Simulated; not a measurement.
# Charge state +1 of Y_Zr in ZrO2 (P2_1/c), part 2 of 2

Aim: the structure, spin and electronic states of Y_Zr in ZrO2 (P2_1/c) with charge +1. The model is a cell of 96 host atoms with 1 Zr taken out and 1 Y put in.

Plane-wave PAW DFT, r2SCAN; relaxation and single points of a defect supercell at fixed charge in a uniform background.

So far: The starting structure; Geometry, r2SCAN.

## Step 3: Single point on the relaxed structure

Level of this step: plane-wave PAW DFT, r2SCAN; single point of a charged defect supercell on the structure relaxed with r2SCAN; PAW set soft_1.

The relaxed structure is kept and the sampling changed to a 2×2×2 shifted mesh. This run also reports how far each state near the gap is spread.

The sampling is now a 2×2×2 shifted mesh.

qp1.point/input.yaml reads:

```yaml
crystal:
  checkpoint: "../qp1.relax_smeared.run"
  host: checkpoint
total_charge: 1
basis:
  ecutwfc: 500
  xc_grid: 2
hamiltonian:
  xc: r2scan
  pseudopotentials: { kind: paw, paw: { folder: soft_1 } }
kpoints:
  mp_grid: { grid: [2, 2, 2], shift: [0.5, 0.5, 0.5] }
scf:
  occupations: { method: fermi_dirac, width: 0.01 }
  max_iter: 60
output:
  forces: true
  eigenvalues: true
  charged_corrections:
    epsilon: [[5.41, 0.0, 0.17], [0.0, 5.46, 0.0], [0.17, 0.0, 5.06]]
    static_epsilon: [[24.57, 0.0, 1.56], [0.0, 22.75, 0.0], [1.56, 0.0, 17.9]]
    defect_position: [0.638072, 0.521056, 0.60488]
  eigenstates: { localisation: true }
  populations: true
  band_densities: [{ bands: [v1, v1] }, { bands: [c1, c1] }]
  write_density: true
  write_potential: true
  volumetric_format: npy
  elf: true
checkpoint:
  read: "../qp1.relax_smeared.run"
  write: "../qp1.point.run"
  compress: false
  write_wavefunctions: false
  write_every: 100000
```

The run is started by

```console
$ dft run input.yaml --threads 4 --pin off --max-ram 15073MiB --backend cpu --events-out ev --progress --plain --runs-dir out
```

Numbers of over 12 decimals in the logs are rounded to 6 here.

Log:

```text
[...]
crystal.checkpoint: the structure is that of <dir>, a `relax` run, at its step 6: its result, under r2scan at a charge of 1 e; 96 atoms read, 0 with a starting moment; crystal.structure_sha256 for this input is
[...]
Crystal: 96 atoms, lattice volume = 1132.759 Å³
Basis set: ecut = 500 eV, 28759 PW (Γ), exchange–correlation on 160×160×160 points (8 copies of the dense FFT grid, shifted against one another)
Bands: 479, of which v1, the nominal top of the filled ones, is band 383 counted from 1 (382 counted from 0)
Symmetry: 1 space group operations
[...]
k-points: 4 of 8 (time reversal used)
[...]
Stability of the state it starts from, as read at its close in the unpolarized treatment: not read negative (Ritz values of 1 − χ₀K, real part plus size of imaginary part, from 1.0 to 1.1, by its mixing steps under no symmetry)
[...]
SCF iter  13: F=-170496.085006 eV  HF=-170496.085006 eV  |F-HF|=6.32e-8  |Δ(HF+E_count)|=   8.91e-9  Δρ=2.09e-6  dr2=7.20e-8  dr2_τ=1.71e-9  ethr=1.31e-11  ⟨swp⟩=8.0  Hψ=10127  notcnv=0
SCF 1 converged in 13 iterations: F = -170496.085006 eV  dr2 = 7.20e-8
[...]
SCF converged after 13 iterations
Free energy (F): -170496.085006 eV
[...]
Internal energy: -170496.064837 eV  (E = F + TS)
E sigma→0 (E₀):  -170496.074921 eV
Entropy (-TS):   -0.020169 eV (-0.210 meV/atom)
Fermi energy:    9.870349 eV
[...]
--- Forces (eV/Å), atoms counted from 1 ---
  atom   1  Zr     0.01199034     0.00462212     0.01031528
  atom   2  Zr    -0.01226908     0.01616336     0.01343004
  [... 21 atoms left out ...]
  atom  24  O     -0.01835053    -0.00596898    -0.01167620
  [... 33 atoms left out ...]
  atom  58  O     -0.00928138     0.00141036    -0.00704101
  [... 9 atoms left out ...]
  atom  68  O      0.01372010    -0.00021512     0.01845472
  [... 8 atoms left out ...]
  atom  77  O      0.01660470     0.00607426     0.01698752
  [... 8 atoms left out ...]
  atom  86  Zr    -0.01421488     0.00749390     0.00967166
  [... 1 atom left out ...]
  atom  88  Y     -0.00368971     0.00506236    -0.01567592
  [... 1 atom left out ...]
  atom  90  O     -0.00082449    -0.00046016     0.01239911
  atom  91  O      0.00461793    -0.00805876     0.01382225
  [... 1 atom left out ...]
  atom  93  O     -0.01208767    -0.00431914    -0.00942466
  [... 3 atoms left out ...]
  max |Σ_I F_I| component: 4.25e-3 eV/Å
[...]
F Makov-Payne    = n/a  (the rows are of the electrons' constant alone; dft place-levels tells what screens the charge)
[...]
--- Band table (eV) ---
[...]
[... further k-points left out ...]
--- Löwdin populations: 96 sites ---
  site symbol       q [e]
     0     Zr     10.4389
     1     Zr     10.4365
  [... 21 atoms left out ...]
    23      O      6.6575
  [... 33 atoms left out ...]
    57      O      6.7178
  [... 9 atoms left out ...]
    67      O      6.7211
  [... 8 atoms left out ...]
    76      O      6.6559
  [... 8 atoms left out ...]
    85     Zr     10.4295
  [... 1 atom left out ...]
    87      Y      9.8711
  [... 1 atom left out ...]
    89      O      6.6513
    90      O      6.7310
  [... 1 atom left out ...]
    92      O      6.7303
  [... 3 atoms left out ...]
  spilling = 0.004064 (of n_electrons = 766.000000)
--- Band densities, each state counted as filled ---
  window                                       electrons  max residual (eV)  cut levels
  bands: [v1, v1]                               2.000000             1.2e-9           0
  bands: [c1, c1]                               2.000000             8.3e-9           0
```

Wall time 5.7 min (4 threads of Arm Neoverse V2, shared host); peak memory 11 GiB; 22 min of CPU time.

Reading the cycles: dr2 is the Hartree energy of the density residual (eV), the measure of convergence; HF is the Harris–Foulkes estimate of the energy, which meets the free energy F at convergence.

Under r2SCAN at a 2×2×2 shifted mesh the largest force component on this structure is 0.02 eV/Å.

States next to the filling edge at the first k-point, on the run's own zero (eigenstates.tsv). The participation number counts the atoms that a state is spread over, of 96; bands count from 0.

| spin | band | energy (eV) | occupation | participation | largest share on | share |
| --- | --- | --- | --- | --- | --- | --- |
| both | 378 | 9.553 | 2.00 | 39.8 | O77 | 0.09 |
| both | 379 | 9.573 | 2.00 | 47.3 | O23 | 0.05 |
| both | 380 | 9.664 | 2.00 | 48.4 | O24 | 0.06 |
| both | 381 | 9.680 | 2.00 | 43.3 | O78 | 0.04 |
| both | 382 | 9.848 | 1.80 | 33.9 | O71 | 0.04 |
| both | 383 | 9.881 | 0.51 | 34.4 | O77 | 0.05 |
| both | 384 | 14.331 | 0.00 | 58.5 | Zr4 | 0.03 |
| both | 385 | 14.418 | 0.00 | 60.9 | Zr16 | 0.03 |
| both | 386 | 14.514 | 0.00 | 59.4 | Zr1 | 0.03 |
| both | 387 | 14.627 | 0.00 | 50.4 | Zr16 | 0.04 |
| both | 388 | 14.646 | 0.00 | 43.4 | Zr39 | 0.06 |

Valence electrons by atom (Löwdin), nearest atoms first, with the excess over far atoms of the same element, which can also hold differences between inequivalent host sites (the log counts sites from 0):

| atom | distance from the centre (Å) | electrons | excess |
| --- | --- | --- | --- |
| Y88 | 0.04 | 9.871 | - |
| O90 | 2.15 | 6.651 | -0.064 |
| O24 | 2.18 | 6.658 | -0.058 |
| O68 | 2.27 | 6.721 | 0.006 |
| O91 | 2.28 | 6.731 | 0.016 |
| O77 | 2.28 | 6.656 | -0.060 |
| O93 | 2.34 | 6.730 | 0.015 |
| O58 | 2.36 | 6.718 | 0.002 |

Valence density in the ab plane at fractional z = 0.605, through the centre, with atoms of Zr and O and Y within 0.45 Å of it. It is the smooth field of the valence electrons, not physical close to the nuclei.

Values in e/Å³, 13 rows by 16 columns, each cell a mean:
```
1.4 1.2 2.0 0.7 0.1 0.1 0.7 3.0 1.5 1.1 2.0 0.7 0.1 0.1 0.6 2.8
1.2 0.2 0.1 0.2 0.2 0.4 0.8 2.6 1.1 0.1 0.1 0.2 0.2 0.3 0.8 2.7
0.1 0.0 0.0 0.1 0.7 2.8 2.1 0.4 0.1 0.1 0.0 0.1 0.7 2.8 2.1 0.4
0.5 0.2 0.1 0.1 0.5 2.0 1.4 0.4 0.5 0.2 0.1 0.1 0.5 2.1 1.5 0.4
0.9 0.5 0.2 0.2 0.3 0.3 0.1 0.3 0.7 0.4 0.2 0.1 0.3 0.3 0.2 0.3
0.3 1.8 3.0 1.2 0.2 0.1 0.1 0.1 0.2 1.5 2.5 1.1 0.2 0.1 0.1 0.1
0.7 2.3 3.6 1.5 0.1 0.1 0.3 0.7 0.5 2.1 3.0 1.5 0.1 0.1 0.3 1.0
1.9 0.4 0.5 0.3 0.1 0.2 1.1 3.7 1.2 0.4 0.5 0.3 0.1 0.1 0.9 4.2
0.4 0.1 0.1 0.1 0.4 1.4 1.3 1.0 0.3 0.1 0.1 0.1 0.4 1.3 1.2 0.9
0.2 0.1 0.0 0.1 0.8 3.2 2.4 0.3 0.2 0.1 0.0 0.1 0.7 3.1 2.5 0.4
0.9 0.4 0.1 0.1 0.3 0.8 0.5 0.4 0.9 0.4 0.1 0.1 0.3 0.7 0.5 0.4
0.5 0.8 1.1 0.4 0.3 0.2 0.1 0.2 0.5 0.8 1.2 0.5 0.3 0.2 0.1 0.2
0.3 2.7 4.0 1.8 0.1 0.1 0.1 0.2 0.3 2.6 4.0 1.9 0.2 0.1 0.1 0.2
```
Columns run along a (10.3 Å), rows up along b (10.5 Å). Atoms in or near the plane, at fractional coordinates: Zr at (0.36, 0.27), Zr at (0.14, 0.02), O at (0.46, 0.41), Zr at (0.36, 0.77), Zr at (0.14, 0.52), O at (0.46, 0.92), Zr at (0.86, 0.27), Zr at (0.64, 0.02), O at (0.97, 0.42), Zr at (0.86, 0.77), Y at (0.64, 0.52), O at (0.97, 0.92).

Electrostatic potential energy in the ab plane at fractional z = 0.605, through the centre, with atoms of Zr and O and Y within 0.45 Å of it. With pseudopotentials it is smooth inside the atoms' cores, unlike the true potential.

Ten even steps from '0' (-45 eV) to '9' (17 eV), each cell a mean:
```
77410258999986686201378999976
48765689999953368766789999843
59998999988864489999999888853
99999998754578899999998755678
99999998510158999999987300368
99999997400047999999986200268
99999998632368999999987422479
88999999877789989999998876789
88888899999999999888899999999
98643478999999998644689999999
97200048999999985100268999999
86100037999999984000168999999
77410258999987886211378999976
48765689999853488756789999842
59999999988853589989999888853
99999998754577899999998755678
99999998510158999999987310268
99999997400047999999986200158
99999998631368999999987522478
88999999877789889999998877789
88888889999999988888899999999
98643578999999997533689999999
96200048999999985100268999999
86100037999999984000158999999
```
Columns run along a (10.3 Å; values clipped at the 3rd and 97th percentile), rows up along b (10.5 Å). Atoms in or near the plane, at fractional coordinates: Zr at (0.36, 0.27), Zr at (0.14, 0.02), O at (0.46, 0.41), Zr at (0.36, 0.77), Zr at (0.14, 0.52), O at (0.46, 0.92), Zr at (0.86, 0.27), Zr at (0.64, 0.02), O at (0.97, 0.42), Zr at (0.86, 0.77), Y at (0.64, 0.52), O at (0.97, 0.92).

ELF in the ab plane at fractional z = 0.605, through the centre, with atoms of Zr and O and Y within 0.45 Å of it. It is the smooth field of the valence electrons, not physical close to the nuclei.

Ten even steps from '0' (0.02) to '9' (0.86), each cell a mean:
```
84588840001689963788720003799
97234200002797894233100005887
98300011101488995100011002798
75100011145446762000011244358
10000001588851100000002788721
22100001698961233100003888840
77630000368732787510001578624
99840012222115898510012222127
88520013442015885210013431037
43367522442001322588412331013
02786861110000006989940110000
33863871000145317967960000355
84588840002689844999830003799
97234200003898982365200005987
98300011001698984000011002798
75100011144457862000011244357
10000001588842210000002788731
22100001798961122100003888940
77630000378842677510001588623
99840012222115898620022222127
88521013442015887310024431037
43367522442002442477313431013
02786861120000004867831210000
23863871000145415835940000245
```
Columns run along a (10.3 Å), rows up along b (10.5 Å). Atoms in or near the plane, at fractional coordinates: Zr at (0.36, 0.27), Zr at (0.14, 0.02), O at (0.46, 0.41), Zr at (0.36, 0.77), Zr at (0.14, 0.52), O at (0.46, 0.92), Zr at (0.86, 0.27), Zr at (0.64, 0.02), O at (0.97, 0.42), Zr at (0.86, 0.77), Y at (0.64, 0.52), O at (0.97, 0.92).

From the caveats of place-levels on the r2SCAN run of this state at a 2×2×2 shifted mesh, each cut to its opening words:

- charge +1: it parts from the run at its places by a charge that spreads by about 4.9 Å along one vector (1.8 Å or more is wide), by its potential at epsilon [[5.41, 0, [...]
- charge +1: its displacements don't fall off away from the defect: farther atoms stand 0.014 Å off the host's places

## Step 4: Results

| Quantity | Value |
| --- | --- |
| charge | +1 |
| total moment | none, the run has no spin polarisation |
| energy over the lowest state of this charge, uncorrected | 0.09 eV |
| energy gained in the first finished relaxation of this state as set up | 2.84 eV, from the randomly displaced start |
| largest displacement from the ideal sites | 0.13 Å |
| neighbours of Y88 | O 2.17, O 2.19, O 2.24, O 2.29, O 2.30, O 2.32, O 2.35 Å |
| move of Y88 off its site | 0.05 Å |
| states at the filling edge | filled in part |

In words: At charge +1 the cell relaxes by 2.84 eV from its start (a figure that depends in part on that start) in its first finished relaxation; after the last one (r2SCAN) atoms stand up to 0.13 Å from the ideal sites. place-levels (r2SCAN) holds charge +1 at 2 μB (lowest) and 0 μB (0.09 eV over the lowest), and puts (+1/0) at -0.04 eV (with band filling) above the valence top, with a gap of 4.16 eV. Another run of this charge, with another spin or start, lies 0.09 eV lower under r2SCAN at a 2×2×2 shifted mesh, a margin that sampling or further relaxation can turn. The energy fell by 2.844 eV from the randomly displaced start; against the sites as typed, O68 ends farthest off, by 0.13 Å, once the mean shift is taken out. Under r2SCAN at a 2×2×2 shifted mesh, some levels at the filling edge are filled in part, under a smearing of 0.01 eV. Fixed occupations did not converge here, and a width of 0.01 eV did. Limits: r2SCAN makes the gap too small and tends to spread out bound carriers.

[Logs are printed without paths, hosts, clocks, repeated set-up lines and the standing remarks that a program may print on its own settings, such as how far it seeks lower states.]

[Hosts, paths, dates, database ids (printed as entryN), source tags and the programs' standing remarks are cut or masked in the printed files.]

[A defect's name tells the site on which it was built; relaxed atoms can leave that site.]

[For some hosts the program warned that the k-mesh of the response run may be too coarse for force constants and the static dielectric constant; such warnings are not shown here.]
